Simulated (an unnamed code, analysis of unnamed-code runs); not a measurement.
**Sr4P2O(001): segregation of Te_P**

Question: does neutral Te_P prefer the (001) surface of Sr4P2O or the inside, and by how much? The same defect is put at one site in each of several layers from the top towards the middle of one slab. Model: a cell of 56 host atoms with 1 P taken out and 1 Te put in.

Method: plane-wave PAW DFT, PBE and LDA; a slab with vacuum, neutral defects, in the unnamed code.

### Step 1. The starting structure

The cell holds 56 atoms: 32 Sr, 15 P, 1 Te and 8 O. Cell: a = 9.629 Å, b = 9.629 Å, c = 27.000 Å, α = 90.0°, β = 90.0°, γ = 90.0°. It derives from Sr4P2O (space group I4/mmm), repeated 2×2×1. Vacuum lies along c. Nearest the centre at fractional (0.500, 0.489, 0.729): Te10 at 0.00 Å, Sr17 at 3.15 Å, Sr1 at 3.16 Å, Sr29 at 3.16 Å, Sr32 at 3.19 Å, Sr4 at 3.19 Å, Sr3 at 3.34 Å, Sr15 at 3.74 Å.

Structure file:

```xyz
56
Lattice="9.6285 0.0000 0.0000 0.0000 9.6285 0.0000 0.0000 0.0000 27.0000" Properties=species:S:1:pos:R:3
Sr    2.7208    2.4130   20.2339
Sr    4.8220    5.1267    6.7553
Sr    4.8191    2.3797   17.2852
Sr    2.4464    4.8199   17.5420
Sr    4.8143    4.5150   12.3348
Sr    2.1070    2.4102   14.6524
Sr    2.4094    4.8554    9.4423
Sr    4.7788    2.4103    9.1611
P     2.2857    2.4091    7.3147
Te    4.8187    4.7108   19.6764
P     4.8205    4.9040   15.3248
P     2.5106    2.4101   11.6623
O     2.4278    2.4129   17.7062
O     4.8169    4.8332    9.2832
Sr    2.1040    7.2228   20.2336
Sr    4.8176    9.3237    6.7552
Sr    4.8198    7.2607   17.8291
Sr    2.3783    9.6344   17.5465
Sr    4.8179    9.9358   12.3367
Sr    2.7161    7.2291   14.6557
Sr    2.4094    9.5935    9.4456
Sr    4.8535    7.2247    9.7033
P     2.5185    7.2248    7.3119
P     4.8193    9.7565   19.6748
P     4.8200    9.5338   15.3270
P     2.3275    7.2234   11.6649
O     2.3970    7.2268   17.7041
O     4.8165    9.6161    9.2829
Sr    6.9164    2.4086   20.2338
Sr    9.6315    4.5074    6.7550
Sr    9.6335    2.4465   17.8287
Sr    7.1925    4.8200   17.5460
Sr    9.6339    5.1215   12.3364
Sr    7.5293    2.4141   14.6540
Sr    7.2238    4.7793    9.4473
Sr    9.6678    2.4102    9.7035
P     7.3319    2.4104    7.3128
P     9.6347    4.9423   19.6740
P     9.6335    4.7190   15.3267
P     7.1400    2.4098   11.6645
O     7.2105    2.4125   17.7063
O     9.6308    4.8016    9.2830
Sr    7.5364    7.2267   20.2340
Sr    9.6336    9.9401    6.7553
Sr    9.6337    7.1940   17.2852
Sr    7.2605    9.6341   17.5423
Sr    9.6301    9.3278   12.3337
Sr    6.9226    7.2249   14.6524
Sr    7.2233    9.6695    9.4440
Sr    9.5932    7.2242    9.1597
P     7.1011    7.2246    7.3145
P     9.6336    9.5244   19.6760
P     9.6342    9.7178   15.3243
P     7.3252    7.2239   11.6624
O     7.2425    7.2271   17.7062
O     9.6308    9.6468    9.2848
```

The cell's shortest repeat is 9.6 Å.

### Step 2. The clean slab

The slab is cut stoichiometric, symmetric and without a dipole, at the in-plane lattice of the database's bulk structure, and all its atoms relax. Miller indices refer to pymatgen's conventional standard cell, whose axes can be ordered otherwise than in the space-group symbol.

The input, slab/input.yaml:

```yaml
crystal:
  lattice:
    - [4.814256, 0.0, 0.0]
    - [0.0, 4.814256, 0.0]
    - [0.0, 0.0, 27.0]
  atoms:
    - { symbol: Sr, position: [0.5, 0.5, 0.7518156] }
    - { symbol: Sr, position: [1.0, 1.0, 0.2481844] }
    - { symbol: Sr, position: [1.0, 0.5, 0.6481053] }
    - { symbol: Sr, position: [0.5, 1.0, 0.6481053] }
    - { symbol: Sr, position: [1.0, 1.0, 0.4556049] }
    - { symbol: Sr, position: [0.5, 0.5, 0.5443951] }
    - { symbol: Sr, position: [0.5, 1.0, 0.3518946] }
    - { symbol: Sr, position: [1.0, 0.5, 0.3518946] }
    - { symbol: P, position: [0.5, 0.5, 0.2718843] }
    - { symbol: P, position: [1.0, 1.0, 0.7281157] }
    - { symbol: P, position: [1.0, 1.0, 0.568095] }
    - { symbol: P, position: [0.5, 0.5, 0.431905] }
    - { symbol: O, position: [0.5, 0.5, 0.6481053] }
    - { symbol: O, position: [1.0, 1.0, 0.3518946] }
basis:
  ecutwfc: 420
  xc_grid: 2
hamiltonian:
  xc: pbe
kpoints:
  mp_grid: { grid: [4, 4, 1] }
scf:
  occupations: { method: fermi_dirac, width: 0.01 }
  max_iter: 80
relax:
  f_tol: 0.01
  max_steps: 100
  random_displacement: { amplitude: 0.03, seed: 1574 }
output:
  forces: true
  eigenvalues: true
```

Run with:

```sh
$ dft run input.yaml --threads 4 --pin off --max-ram 18841MiB --backend cpu --events-out ev --progress --plain --runs-dir out
```

Numbers of over 12 decimals in the logs are rounded to 6 here.

The log of the run:

```text
[... repeated set-up lines and file paths are left out, and long positions are rounded to six places ...]
The last accepted step is kept in <dir> (removed where the run ends without a failure and the disk answers)
Engine: dft, aarch64-unknown-linux-gnu
Pseudopotentials: kind: paw
Pseudopotential: Sr, paw, valence charge 10, recommended cutoff 420 eV (normal), Sr.paw
Pseudopotential: P, paw, valence charge 5, recommended cutoff 420 eV (normal), P.paw
Pseudopotential: O, paw, valence charge 6, recommended cutoff 420 eV (normal), O.paw
Functional definition: PBE
  parameter kappa = 0.804
  parameter beta = 0.066725
  exchange = pbe_x(kappa = kappa, mu = beta*pi^2/3)
  correlation = pbe_c(beta = beta)
Crystal: 14 atoms, lattice volume = 625.781 Å³
Basis set: ecut = 420 eV, 12135 PW (Γ), exchange–correlation on 72×72×384 points (8 copies of the dense FFT grid, shifted against one another)
Bands: 70, of which v1, the nominal top of the filled ones, is band 56 counted from 1 (55 counted from 0)
Symmetry: 1 space group operations
k-points: 10 of 16 (time reversal used)
Non-local potential: Sr, projectors of the file, l = 0: 3, l = 1: 2, l = 2: 2
Non-local potential: P, projectors of the file, l = 0: 2, l = 1: 2, l = 2: 2
Non-local potential: O, projectors of the file, l = 0: 2, l = 1: 2, l = 2: 1
PAW form: soft (Blöchl's): semilocal exchange-correlation on the pseudo side does not see the compensation charge
PAW one-centre angular grid: Sr, 110 points (default); XC on 64 Gauss nodes
PAW one-centre angular grid: P, 110 points (default); XC on 64 Gauss nodes
PAW one-centre angular grid: O, 110 points (default); XC on 64 Gauss nodes
Initial density: superposition of atomic densities (neutral atoms: chi_scale 0, normalization atom), corrected by the library's trained network
Initial wavefunctions: pseudopotential atomic-orbital guess
Functional: x = pbe(κ = 0.804, μ = 0.219515), c = pbe(β = 0.066725)
SCF iter   1: F=—  HF=-32526.452571 eV  |F-HF|=—  |Δ(HF+E_count)|=         —  Δρ=1.85e-3  dr2=3.97e-2  ethr=1.77e-3  ⟨swp⟩=15.0  Hψ=4973  notcnv=0  defer=10
preconditioner: auto → Resta (q_TF=auto, 2.048 Å⁻¹)  ε∞=2.2  [insulator: Δε(μ)=1.288 eV  Ē_g=12.915 eV  σ=0.010 eV  W_gap=1.00  n_scr=96 (ndim 8)  ℏωp=14.2 eV  f_vac=0.377  D(μ)=0.00/eV (n_scr^D=0)  ε∞_Penn≈2.2  vacuum switching on, ρ_ref=1.2e-2 e/Å³]
SCF iter   2: F=—  HF=-32526.451440 eV  |F-HF|=—  |Δ(HF+E_count)|=   1.13e-3  Δρ=1.58e-3  dr2=1.13e-2  ethr=3.54e-5  ⟨swp⟩=4.0  Hψ=1549  notcnv=0  defer=59
SCF iter   3: F=—  HF=-32526.449870 eV  |F-HF|=—  |Δ(HF+E_count)|=   1.57e-3  Δρ=3.77e-4  dr2=1.65e-3  ethr=1.01e-5  ⟨swp⟩=2.7  Hψ=1214  notcnv=0  defer=59
[...]
relax step   6: F+E_penalty+E_count = -32526.57654725 eV  Δ(F+E_penalty+E_count) = -1.868e-4 eV  max|allowed force component| = 2.462e-3 eV/Å  Δτ_max = 0.0105 Å  (6 SCF iters, accepted)
SCF converged after 6 iterations
Free energy (F): -32526.576547 eV
Harris-Foulkes:  -32526.576547 eV  (|F-HF|=2.97e-9)
Internal energy: -32526.576547 eV  (E = F + TS)
E sigma→0 (E₀):  -32526.576547 eV
Fermi energy:    3.657795 eV
--- Per-component energies (eV) ---
  E_band       = -1219.726954
  E_kinetic    = 2590.141989
  E_local      = -46229.835720  (includes V_loc(G=0)·N_el)
  E_nonlocal   = 1845.812519
  E_hartree    = 21365.663730
  E_xc         = -1783.082596
  E_vxc        = -1731.589704  (∫ρ·V_xc dr)
  E_paw        = -24149.729566  (= ΣΔE_a)
  E_vpaw       = -425.602358  (= ΣTr[D̂ρ^β])
  E_aug_tail   = 0.004854  (compensation charges beyond the density's cutoff)
  E_ewald      = 13834.448242
  E_smearing   = -0.000000  (= −TS)
  E_closure    = -0.000000  (closes the sum)
  Σ components = -32526.576547   (vs F -32526.576547, Δ=0.00e0)
--- Forces (eV/Å), atoms counted from 1 ---
  atom   1  Sr     0.00006724    -0.00009592     0.00023633
  atom   2  Sr     0.00025509    -0.00004764    -0.00037780
  atom   3  Sr    -0.00009873     0.00000745    -0.00113411
  atom   4  Sr    -0.00011788    -0.00010525    -0.00117929
  atom   5  Sr    -0.00022832    -0.00028886    -0.00032791
  atom   6  Sr     0.00067400     0.00008340     0.00038428
  atom   7  Sr     0.00008423    -0.00006833     0.00108712
  atom   8  Sr     0.00005212     0.00013221     0.00105629
  atom   9  P      0.00001093     0.00005288    -0.00192937
  atom  10  P     -0.00001720    -0.00003252     0.00184534
  atom  11  P     -0.00033421     0.00013925     0.00239189
  atom  12  P     -0.00022223     0.00012217    -0.00211853
  atom  13  O      0.00004971     0.00000203     0.00246197
  atom  14  O     -0.00016007     0.00009499    -0.00240057
  max |Σ_I F_I| component: 1.47e-5 eV/Å
--- Band table (eV; the first three rows and the last of 10) ---
  k-point 0: bands = ["-32.4567", "-32.4567", "-32.2969", "-32.2821", [... 62 left out ...] "5.6830", "5.7814", "5.8279", "6.1131"]
  k-point 1: bands = ["-32.4561", "-32.4561", "-32.2942", "-32.2838", [... 62 left out ...] "6.0637", "6.1267", "6.1419", "6.4550"]
  [... further k-points left out ...]
--- Relaxed structure (6 steps of the walk, 5 accepted, 0 SCFs on fresh bases) ---
  F+E_penalty+E_count = -32526.57654725 eV   max|allowed force component| = 2.462e-3 eV/Å
  atoms:
    - { symbol: Sr, position: [0.500836, 0.500915, 0.750899] }
    - { symbol: Sr, position: [1.000717, 1.000827, 0.248697] }
    - { symbol: Sr, position: [1.000891, 0.500874, 0.651058] }
    - { symbol: Sr, position: [0.500928, 1.000882, 0.651059] }
    - { symbol: Sr, position: [1.000764, 1.000917, 0.456520] }
    - { symbol: Sr, position: [0.500664, 0.500885, 0.543071] }
    - { symbol: Sr, position: [0.500802, 1.000791, 0.348535] }
    - { symbol: Sr, position: [1.000817, 0.500801, 0.348536] }
    - { symbol: P, position: [0.500840, 0.500777, 0.269612] }
    - { symbol: P, position: [1.000933, 1.000869, 0.729983] }
    - { symbol: P, position: [1.000997, 1.000841, 0.567946] }
    - { symbol: P, position: [0.500870, 0.500762, 0.431644] }
    - { symbol: O, position: [0.500889, 0.500880, 0.657555] }
    - { symbol: O, position: [1.000809, 1.000799, 0.342040] }
```

The job ended after 68 s (4 threads of Arm Neoverse V2, shared host; peak memory 1.3 GiB; 4.3 min of CPU time).

Step by step:

```tsv
step	energy less that of the first step (eV)	largest force component (eV/Å)
1	0.0000	0.3836
2	0.1146	0.8175
3	-0.0855	0.1929
4	-0.1164	0.1021
5	-0.1257	0.0120
6	-0.1259	0.0025
```

Relaxation step 2 was tried and not accepted.

The atoms that moved most (Å, from the sites as typed, ahead of the random displacement, the mean shift of all atoms taken out):

```tsv
atom	dx	dy	dz	length
O13	0.000	0.000	0.261	0.261
O14	0.000	0.000	-0.261	0.261
Sr4	0.000	0.000	0.085	0.085
Sr7	0.000	0.000	-0.085	0.085
Sr3	0.000	0.000	0.085	0.085
Sr8	0.000	0.000	-0.085	0.085
P10	0.000	0.000	0.056	0.056
P9	0.000	0.000	-0.056	0.056
```

The relaxed structure:

```xyz
14
Lattice="4.8143 0.0000 0.0000 0.0000 4.8143 0.0000 0.0000 0.0000 27.0000" Properties=species:S:1:pos:R:3
Sr    2.4112    2.4115   20.2743
Sr    4.8177    4.8182    6.7148
Sr    4.8185    2.4113   17.5786
Sr    2.4116    4.8185   17.5786
Sr    4.8179    4.8187   12.3260
Sr    2.4103    2.4114   14.6629
Sr    2.4110    4.8181    9.4105
Sr    4.8182    2.4110    9.4105
P     2.4112    2.4109    7.2795
P     4.8187    4.8184   19.7095
P     4.8191    4.8183   15.3346
P     2.4113    2.4108   11.6544
O     2.4114    2.4114   17.7540
O     4.8181    4.8181    9.2351
```

With the common shift taken out, atoms move by up to 0.26 Å from the bulk-cut sites, and by up to 0.26 Å along the normal.

On a dense mesh the slab's energy differs by 2 meV an atom, so the sampling is kept; the layers are compared at one sampling, where most of this error should cancel, which was not tested.

### Step 3. Does the supercell reconstruct?

The clean supercell is relaxed from displaced atoms, since a reconstruction that only the larger cell allows would otherwise be counted to the defect.

The input, pristine.relax/input.yaml:

```yaml
crystal:
  lattice:
    - [9.628512, 0.0, 0.0]
    - [0.0, 9.628512, 0.0]
    - [0.0, 0.0, 27.0]
  atoms:
    - { symbol: Sr, position: [0.25041808, 0.25045744, 0.75089868] }
    - { symbol: Sr, position: [0.5003586, 0.50041372, 0.24869698] }
    - { symbol: Sr, position: [0.50044526, 0.25043695, 0.65105819] }
    - { symbol: Sr, position: [0.25046409, 0.50044078, 0.65105911] }
[... 46 atom lines left out ...]
    - { symbol: P, position: [0.75041981, 0.75038848, 0.26961236] }
    - { symbol: P, position: [1.00046643, 1.00043436, 0.72998272] }
    - { symbol: P, position: [1.00049841, 1.00042057, 0.56794642] }
    - { symbol: P, position: [0.75043499, 0.75038076, 0.4316444] }
    - { symbol: O, position: [0.75044472, 0.75043993, 0.65755491] }
    - { symbol: O, position: [1.00040431, 1.00039929, 0.34204034] }
basis:
  ecutwfc: 420
  xc_grid: 2
hamiltonian:
  xc: pbe
kpoints:
  mp_grid: { grid: [2, 2, 1] }
scf:
  occupations: { method: fermi_dirac, width: 0.01 }
  max_iter: 100
output:
  forces: true
relax:
  f_tol: 0.015
  max_steps: 80
  random_displacement: { amplitude: 0.05, seed: 1583 }
```

The log of the run:

```text
[...]
Crystal: 56 atoms, lattice volume = 2503.123 Å³
Basis set: ecut = 420 eV, 48823 PW (Γ), exchange–correlation on 144×144×384 points (8 copies of the dense FFT grid, shifted against one another)
Bands: 280, of which v1, the nominal top of the filled ones, is band 224 counted from 1 (223 counted from 0)
Symmetry: 1 space group operations
k-points: 4
[...]
SCF iter   1: F=—  HF=-130106.003734 eV  |F-HF|=—  |Δ(HF+E_count)|=         —  Δρ=1.72e-3  dr2=2.18e-1  ethr=1.77e-3  ⟨swp⟩=14.5  Hψ=8062  notcnv=0  defer=40
[...]
SCF iter   7: F=-130105.989413 eV  HF=-130105.989416 eV  |F-HF|=2.39e-6  |Δ(HF+E_count)|=   3.02e-6  Δρ=8.89e-6  dr2=3.99e-6  ethr=1.26e-9  ⟨swp⟩=4.0  Hψ=4708  notcnv=0
SCF 1 converged in 7 iterations: F = -130105.989413 eV  dr2 = 3.99e-6
[...]
- { symbol: P, position: [0.262341, 0.750634, 0.270683] }
    - { symbol: P, position: [0.501304, 1.013570, 0.728567] }
    - { symbol: P, position: [0.501371, 0.990444, 0.567537] }
    - { symbol: P, position: [0.242507, 0.750488, 0.431905] }
    - { symbol: O, position: [0.249725, 0.750840, 0.655577] }
    - { symbol: O, position: [0.501007, 0.998983, 0.343682] }
[...]
- { symbol: O, position: [0.749649, 0.250837, 0.655659] }
    - { symbol: O, position: [1.001013, 0.498957, 0.343686] }
[...]
- { symbol: Sr, position: [1.000944, 0.969045, 0.456672] }
    - { symbol: Sr, position: [0.719746, 0.750641, 0.542550] }
    - { symbol: Sr, position: [0.750979, 1.004538, 0.349649] }
    - { symbol: Sr, position: [0.997113, 0.750564, 0.339120] }
    - { symbol: P, position: [0.738286, 0.750615, 0.270779] }
    - { symbol: P, position: [1.001302, 0.989464, 0.728612] }
    - { symbol: P, position: [1.001369, 1.009547, 0.567436] }
    - { symbol: P, position: [0.761563, 0.750536, 0.431811] }
    - { symbol: O, position: [0.752968, 0.750869, 0.655657] }
    - { symbol: O, position: [1.001014, 1.002178, 0.343753] }
[key lines of the parts left out:]
SCF converged after 7 iterations
Free energy (F): -130106.541526 eV
Fermi energy:    3.658979 eV
```

Run time: 6.6 min. Hardware: 4 threads; peak memory 11 GiB.

Atoms end at most 0.31 Å from the small cell's positions: the larger cell lets the slab distort, and the defects are built on the new structure.

(Continued in part 2 of 3.)

[Logs are printed without paths, hosts, clocks, repeated set-up lines and the standing remarks that a program may print on its own settings, such as how far it seeks lower states.]

[Hosts, paths, dates, database ids (printed as entryN), source tags and the programs' standing remarks are cut or masked in the printed files.]

[Maps of the electrostatic potential energy from the unnamed code leave out the sawtooth potential of an applied field or a dipole correction, so their vacuum need not be flat.]
